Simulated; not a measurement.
# Elastic response of fluorite-type NbH2, an end member of the NbH2–ScH2 series (96 atoms), part 2 of 3

Aim: relax fluorite-type NbH2, an end member of the NbH2–ScH2 series (96 atoms), then change its volume and shape to read moduli from the stress.

Kohn-Sham DFT, PBE, PAW (set soft_2), plane waves.

So far. Step 2 (Single point at the start): The r.m.s. force at the start is 0.16 eV/Å. Step 3 (Cell and atoms relaxed): The relaxation converged after 4 steps, with a largest force component of 0.0011 eV/Å.

### Step 4. Single point at the relaxed geometry

One more single point at the end of the walk gives the fuller output and checks the residual forces.

input.yaml

```yaml
crystal:
  lattice:
    - [9.12373, 0.00053, 0.0002]
    - [0.00053, 9.12357, 0.00079]
    - [0.0002, 0.00079, 9.12363]
  atoms:
    - { symbol: Nb, position: [0.99975, 0.00025, 0.00013] }
    - { symbol: H, position: [0.12473, 0.12524, 0.12514] }
    - { symbol: H, position: [0.37476, 0.37523, 0.37516] }
    - { symbol: Nb, position: [0.99976, 0.25024, 0.25016] }
    - { symbol: H, position: [0.12476, 0.37523, 0.37514] }
    - { symbol: H, position: [0.37477, 0.12524, 0.12516] }
    [... 84 atom lines left out ...]
    - { symbol: Nb, position: [0.74976, 0.50023, 0.75013] }
    - { symbol: H, position: [0.87475, 0.62523, 0.87511] }
    - { symbol: H, position: [0.62479, 0.87523, 0.62515] }
    - { symbol: Nb, position: [0.74976, 0.75022, 0.50014] }
    - { symbol: H, position: [0.87475, 0.87523, 0.62512] }
    - { symbol: H, position: [0.6248, 0.62523, 0.87514] }
kpoints:
  mp_grid: { grid: [2, 2, 2] }
hamiltonian:
  xc: pbe
scf:
  occupations: { method: fermi_dirac, width: 0.05 }
output:
  forces: true
  stress: true
  populations: intrinsic
  dos:
    method: { smearing: { sigma: 0.15 } }
    de: 0.1
    projected: { site_lists: { H: [H], Nb: [Nb] } }
  eigenvalues: true
  write_density: true
  write_potential: true
  volumetric_format: npy
  elf: true
```

Started as:

```bash
dft run input.yaml --threads 8 --pin off --max-ram 15872MiB --backend cpu --events-out ev --progress --plain --runs-dir out
```

Numbers of over 12 decimals in the logs are rounded to 6 here.

The program printed:

```text
[...]
Crystal: 96 atoms, lattice volume = 759.460 Å³
Basis set: ecut = 420 eV, 14795 PW (Γ), exchange–correlation on 128×128×128 points (8 copies of the dense FFT grid, shifted against one another)
Bands: 336, of which v1, the nominal top of the filled ones, is band 240 counted from 1 (239 counted from 0)
Symmetry: 1 space group operations
[...]
k-points: 8
[...]
SCF iter   1: F=—  HF=-146711.999109 eV  |F-HF|=—  |Δ(HF+E_count)|=         —  Δρ=1.42e-3  dr2=1.16e-2  ethr=1.77e-3  ⟨swp⟩=5.4  Hψ=10190  notcnv=0  defer=62
[...]
SCF iter   6: F=-146712.024862 eV  HF=-146712.024862 eV  |F-HF|=1.66e-9  |Δ(HF+E_count)|=   2.26e-7  Δρ=1.08e-6  dr2=3.36e-9  ethr=2.08e-11  ⟨swp⟩=13.4  Hψ=16276  notcnv=0
SCF 1 converged in 6 iterations: F = -146712.024862 eV  dr2 = 3.36e-9
[...]
SCF converged after 6 iterations
Free energy (F): -146712.024862 eV
[...]
Internal energy: -146711.513961 eV  (E = F + TS)
E sigma→0 (E₀):  -146711.769411 eV
Entropy (-TS):   -0.510902 eV (-5.322 meV/atom)
Fermi energy:    15.251264 eV
[...]
--- Forces (eV/Å), atoms counted from 1 ---
  atom   1  Nb     0.00066763    -0.00073437     0.00042877
  atom   2  H      0.00034910    -0.00032197     0.00002384
  atom   3  H     -0.00003239     0.00023794    -0.00034247
  atom   4  Nb    -0.00030617    -0.00003371    -0.00074909
  atom   5  H     -0.00006354     0.00002746     0.00015101
  atom   6  H     -0.00004471    -0.00011973     0.00005543
  atom   7  Nb    -0.00043769     0.00013537    -0.00030738
  atom   8  H      0.00015353    -0.00010079    -0.00013946
  atom   9  H      0.00030355    -0.00035186     0.00014420
  atom  10  Nb    -0.00033470     0.00082002     0.00024446
  atom  11  H      0.00027645    -0.00007478     0.00001729
  atom  12  H     -0.00003244    -0.00025133     0.00000656
  atom  13  Nb    -0.00003304     0.00001268     0.00032718
  atom  14  H      0.00015782     0.00023469    -0.00024503
[...]
atom  95  H     -0.00013771    -0.00011199     0.00002038
  atom  96  H     -0.00026846    -0.00003591     0.00006072
  max |Σ_I F_I| component: 2.41e-6 eV/Å
--- Stress (GPa, compression-positive) ---
       -0.001611      -0.002550      -0.001183
       -0.002550       0.000865      -0.004212
       -0.001183      -0.004212      -0.000063
  P = ⅓ Tr σ = -0.0003 GPa (-0.003 kbar)
--- Band table (eV; the first three rows and the last of 8) ---
[...]
--- intrinsic populations: 96 sites ---
  site symbol       q [e]
     0     Nb     12.8151
     1      H      1.0924
     2      H      1.0925
[...]
95      H      1.0924
  spilling = 0.000000 (of n_electrons = 480.000000)
```

Elapsed: 48 s, on 8 threads of Arm Neoverse V1, shared host; peak memory 8 GiB.

Numbers from this run:

```
free energy                             : -146712.0249 eV
free energy per atom                    : -1528.2503 eV/atom
SCF cycles                              : 6
pressure                                : -0.0002699 GPa
r.m.s. force component                  : 0.00033 eV/Å
longest force                           : 0.00145 eV/Å
Fermi energy                            : 15.25 eV
levels partly filled by over 2 per cent : 96
```

Intrinsic-atomic-orbital charges by element:

```
element  coordination  atoms  mean charge (e)  spread    least     most
      H           all     64          -0.0924       0  -0.0925  -0.0924
     Nb           all     32            0.185       0    0.185    0.185
```

Density of states as counts of states in windows of 1 eV (from the Fermi level), total and the larger projections:

```csv
from (eV),to (eV),total,Nb d,H s,Nb s
-14,-11,0.0,0.0,0.0,0.0
-11,-10,1.7,0.0,0.7,1.0
-10,-9,5.0,0.2,2.1,2.6
-9,-8,20.2,5.0,9.1,5.5
-8,-7,27.8,14.1,11.5,1.6
-7,-6,39.3,16.3,20.0,1.6
-6,-5,28.6,9.1,17.7,0.5
-5,-4,6.0,3.7,2.1,0.1
-4,-3,12.1,11.1,0.6,0.2
-3,-2,22.3,21.1,0.4,0.2
-2,-1,31.4,30.1,0.5,0.3
-1,0,29.5,29.0,0.1,0.1
0,1,37.0,35.3,0.5,0.5
1,2,48.0,45.3,1.4,0.3
2,3,47.3,43.7,2.1,0.5
```

The stored curve holds about 224 of the 480 electrons; the rest, give or take the few that broadening carries across the Fermi level, lie in deeper levels below its range.

The levels nearest the highest filled one (over half full), pooled over k-points and spins:

```
level less the highest filled one (eV)  occupation
                               -9.0e-4        1.31
                               -7.0e-4        1.31
                               -5.0e-4        1.31
                               -3.0e-4        1.31
                               -1.0e-4        1.30
                                     0        1.30
                                0.0508       0.809
                                0.0508       0.809
                                0.0512       0.805
                                0.0512       0.805
                                0.0516       0.801
                                0.0516       0.801
```

ELF in the ac plane at fractional y = 0.125, with atoms of H within 0.2 Å of it. It is the smooth field of the valence electrons, not physical close to the nuclei.

Ten even steps from '_' (0.17) to '@' (0.99), each cell a mean:
```
____..::..________::::________..::..________::::____
__::**%%**::____--####==____::**%%**::____--####==__
..==@@@@@@==..::##@@@@##::..==@@@@@@==..::##@@@@##::
__--%%@@%%--__..++@@@@**..__--%%@@%%--__..++@@@@**..
____--++--______..====::______--++--______..====::__
______..__________....__________..__________....____
____..::..________::::________..::..________::::____
__::**%%**::____--####==____::**%%**::____--####==__
..==@@@@@@==..::##@@@@##::..==@@@@@@==..::##@@@@##::
__--%%@@%%--__..++@@@@**..__--%%@@%%--__..++@@@@**..
____--++--______..====::______--++--______..====::__
______..__________....__________..__________....____
____..::..________::::________..::..________::::____
__::**%%**::____--####==____::**%%**::____--####==__
..==@@@@@@==..::##@@@@##::..==@@@@@@==..::##@@@@##::
__--%%@@%%--__..++@@@@**..__--%%@@%%--__..++@@@@**..
____--++--______..====::______--++--______..====::__
______..__________....__________..__________....____
____..::..________::::________..::..________::::____
__::**%%**::____--####==____::**%%**::____--####==__
..==@@@@@@==..::##@@@@##::..==@@@@@@==..::##@@@@##::
__--%%@@%%--__..++@@@@**..__--%%@@%%--__..++@@@@**..
____--++--______..====::______--++--______..====::__
______..__________....__________..__________....____
```
Columns run along a (9.1 Å), rows up along c (9.1 Å). Atoms in or near the plane, at fractional coordinates: H at (0.12, 0.13), H at (0.37, 0.13), H at (0.37, 0.38), H at (0.12, 0.38), H at (0.12, 0.63), H at (0.37, 0.63), H at (0.37, 0.88), H at (0.12, 0.88), H at (0.62, 0.13), H at (0.87, 0.13), H at (0.87, 0.38), H at (0.62, 0.38), H at (0.62, 0.63), H at (0.87, 0.63) and more.

Electrostatic potential energy in the ac plane at fractional y = 0.125, with atoms of H within 0.2 Å of it. With pseudopotentials it is smooth inside the atoms' cores, unlike the true potential.

Values in eV, 13 rows by 16 columns, each cell a mean:
```
 11  12  11  11  11  12  11  11  11  12  11  11  11  12  11  11
 14   1  -9  13  14   1 -10  13  14   1  -9  13  14   1 -10  13
 11  12  12  11  10  12  12  11  11  12  12  11  10  12  12  11
 10  13  13  10   9  13  13  11  10  13  13  10   9  13  13  11
 13   2  -7  13  13   2  -7  13  13   2  -7  13  13   2  -7  13
 12  10   8  12  12  10   8  12  12  10   8  12  12  10   8  12
  9  13  13  10   9  13  13  10   9  13  13  10   9  13  13  10
 13   6   0  13  13   6   0  13  13   6   0  13  13   6   0  13
 13   6   1  12  13   6   1  13  13   6   1  12  13   6   1  13
  9  13  13  10   9  13  14  10   9  13  13  10   9  13  14  10
 12  10   7  12  12  10   7  12  12  10   7  12  12  10   7  12
 13   3  -6  13  13   3  -6  13  13   3  -6  13  13   3  -6  13
  9  13  13  11  10  13  13  10   9  13  13  11  10  13  13  10
```
Columns run along a (9.1 Å; values clipped at the 3rd and 97th percentile), rows up along c (9.1 Å). Atoms in or near the plane, at fractional coordinates: H at (0.12, 0.13), H at (0.37, 0.13), H at (0.37, 0.38), H at (0.12, 0.38), H at (0.12, 0.63), H at (0.37, 0.63), H at (0.37, 0.88), H at (0.12, 0.88), H at (0.62, 0.13), H at (0.87, 0.13), H at (0.87, 0.38), H at (0.62, 0.38), H at (0.62, 0.63), H at (0.87, 0.63) and more.

96 levels are partly filled, by over 2 % (on the run's k-points): no clear gap opens at this level. Mean intrinsic-atomic-orbital charges: H -0.09, Nb +0.18 e. Charges this small depend on the projection, at times even in sign. Within 0.4 eV of the Fermi level the largest share is Nb d (98 % of the projected weight).

### Step 5. Volume -3 %

The relaxed cell is scaled evenly and the atoms are relaxed again; the stress at the end gives one point of P(V).

input.yaml, the sections that differ from step 4:

```yaml
crystal:
  lattice:
    - [9.03156, 0.00052, 0.0002]
    - [0.00052, 9.03141, 0.00078]
    - [0.0002, 0.00078, 9.03147]
  atoms:
    [... the 96 atom lines of step 4 ...]
output:
  forces: true
  eigenvalues: true
  stress: true
relax:
  f_tol: 0.05
  max_steps: 70
# kpoints, hamiltonian, scf: as in step 4
```

The program printed:

```text
Warning: output.stress: scf.convergence.dr2_threshold = 1e-7 eV (the SCF's general default) is looser than the 9.6e-9 eV advised for a printed stress (1e-10 eV for each atom of the cell: 96). What an SCF threshold leaves in a stress goes as its square root, and in the free energy as the threshold itself, and one threshold admits the most on a small cell: [...]
[...]
Crystal: 96 atoms, lattice volume = 736.676 Å³
Basis set: ecut = 420 eV, 14363 PW (Γ), exchange–correlation on 128×128×128 points (8 copies of the dense FFT grid, shifted against one another)
Bands: 336, of which v1, the nominal top of the filled ones, is band 240 counted from 1 (239 counted from 0)
Symmetry: 1 space group operations
[...]
k-points: 8
[...]
SCF iter   1: F=—  HF=-146711.600735 eV  |F-HF|=—  |Δ(HF+E_count)|=         —  Δρ=1.42e-3  dr2=1.18e-2  ethr=1.77e-3  ⟨swp⟩=5.2  Hψ=10192  notcnv=0  defer=67
[...]
SCF iter   6: F=-146711.626092 eV  HF=-146711.626092 eV  |F-HF|=1.28e-9  |Δ(HF+E_count)|=   4.06e-8  Δρ=1.47e-6  dr2=9.14e-9  ethr=5.28e-11  ⟨swp⟩=7.0  Hψ=10859  notcnv=0
SCF 1 converged in 6 iterations: F = -146711.626092 eV  dr2 = 9.14e-9
[...]
relax step   1: F+E_penalty+E_count = -146711.62609173 eV  Δ(F+E_penalty+E_count) = +0.000e0 eV  max|allowed force component| = 1.494e-3 eV/Å  Δτ_max = 0.0000 Å  (6 SCF iters, dr2 threshold 6.25e-5 eV, accepted)
[...]
SCF iter   6: F=-146711.626092 eV  HF=-146711.626092 eV  |F-HF|=2.91e-11  |Δ(HF+E_count)|=  2.91e-11  Δρ=2.80e-9  dr2=4.20e-14  ethr=1.00e-12  ⟨swp⟩=1.0  Hψ=4970  notcnv=0
SCF 2 converged in 6 iterations: F = -146711.626092 eV  dr2 = 4.20e-14
relax step   2: F+E_penalty+E_count = -146711.62609173 eV  Δ(F+E_penalty+E_count) = -1.979e-9 eV  max|allowed force component| = 1.493e-3 eV/Å  Δτ_max = 0.0000 Å  (6 SCF iters, accepted)
SCF converged after 6 iterations
Free energy (F): -146711.626092 eV
[...]
Internal energy: -146711.122091 eV  (E = F + TS)
E sigma→0 (E₀):  -146711.374091 eV
Entropy (-TS):   -0.504001 eV (-5.250 meV/atom)
Fermi energy:    15.803668 eV
[...]
--- Forces (eV/Å), atoms counted from 1 ---
  atom   1  Nb     0.00076032    -0.00088328     0.00052079
  atom   2  H      0.00030565    -0.00037289    -0.00000276
  atom   3  H     -0.00001905     0.00025897    -0.00034730
  atom   4  Nb    -0.00031396     0.00001667    -0.00084249
  atom   5  H     -0.00006049     0.00000724     0.00013147
  atom   6  H      0.00000324    -0.00010780     0.00008512
  atom   7  Nb    -0.00050658     0.00009936    -0.00037209
  atom   8  H      0.00010366    -0.00011940    -0.00017512
  atom   9  H      0.00035865    -0.00037921     0.00017159
  atom  10  Nb    -0.00038115     0.00097364     0.00032145
  atom  11  H      0.00027437    -0.00007138    -0.00001221
  atom  12  H      0.00003634    -0.00023718     0.00002424
  atom  13  Nb    -0.00003836    -0.00003770     0.00034989
  atom  14  H      0.00008159     0.00022782    -0.00030050
[...]
atom  95  H     -0.00020706    -0.00011494    -0.00001571
  atom  96  H     -0.00021520    -0.00001788     0.00009525
  max |Σ_I F_I| component: 2.59e-8 eV/Å
--- Stress (GPa, compression-positive) ---
        5.774741      -0.002370      -0.001218
       -0.002370       5.777138      -0.004099
       -0.001218      -0.004099       5.776181
  P = ⅓ Tr σ = 5.7760 GPa (57.760 kbar)
--- Band table (eV; the first three rows and the last of 8) ---
[...]
--- Relaxed structure (2 steps of the walk, 2 accepted, 0 SCFs on fresh bases) ---
  F+E_penalty+E_count = -146711.62609173 eV   max|allowed force component| = 1.493e-3 eV/Å
  atoms:
    - { symbol: Nb, position: [0.99975, 0.00025, 0.00013] }
    - { symbol: H, position: [0.124730, 0.12524, 0.12514] }
    - { symbol: H, position: [0.374760, 0.375230, 0.375160] }
    - { symbol: Nb, position: [0.99976, 0.25024, 0.25016] }
[...]
- { symbol: H, position: [0.624800, 0.625230, 0.875140] }
```

It took 55 s on 8 threads; peak memory 7.9 GiB; 6.9 min of CPU time.

The program notes that the SCF threshold is loose for the stress.

The relaxation converged after 2 steps, 0 eV below its start, with a largest force component of 0.0015 eV/Å.

Volume -3 %: the energy stands 0.399 eV above that of the reference, at a pressure of 5.78 GPa.

### Step 6. Volume +3 %

The relaxed cell is scaled to another volume.

Input and log are left out; they have the form of those shown for this kind of step.

The job ended after 62 s (8 threads of Arm Neoverse V1, shared host; peak memory 8.3 GiB; 7.8 min of CPU time).

The relaxation converged after 2 steps, 0 eV below its start, with a largest force component of 0.0012 eV/Å.

Volume +3 %: the energy stands 0.361 eV above that of the reference, at a pressure of -4.96 GPa.

### Step 7. Volume -6 %

The relaxed cell is scaled to another volume.

Input and log are left out; they have the form of those shown for this kind of step.

Elapsed: 61 s, on 8 threads of Arm Neoverse V1, shared host; peak memory 7.6 GiB; 7.6 min of CPU time.

The relaxation converged after 2 steps, 0 eV below its start, with a largest force component of 0.0017 eV/Å.

Volume -6 %: the energy stands 1.69 eV above that of the reference, at a pressure of 12.5 GPa.

(Part 2 of 3 ends here.)

[Logs are printed without paths, hosts, clocks, repeated set-up lines and the standing remarks that a program may print on its own settings, such as how far it seeks lower states.]

[Hosts, paths, dates, database ids (printed as entryN), source tags and the programs' standing remarks are cut or masked in the printed files.]
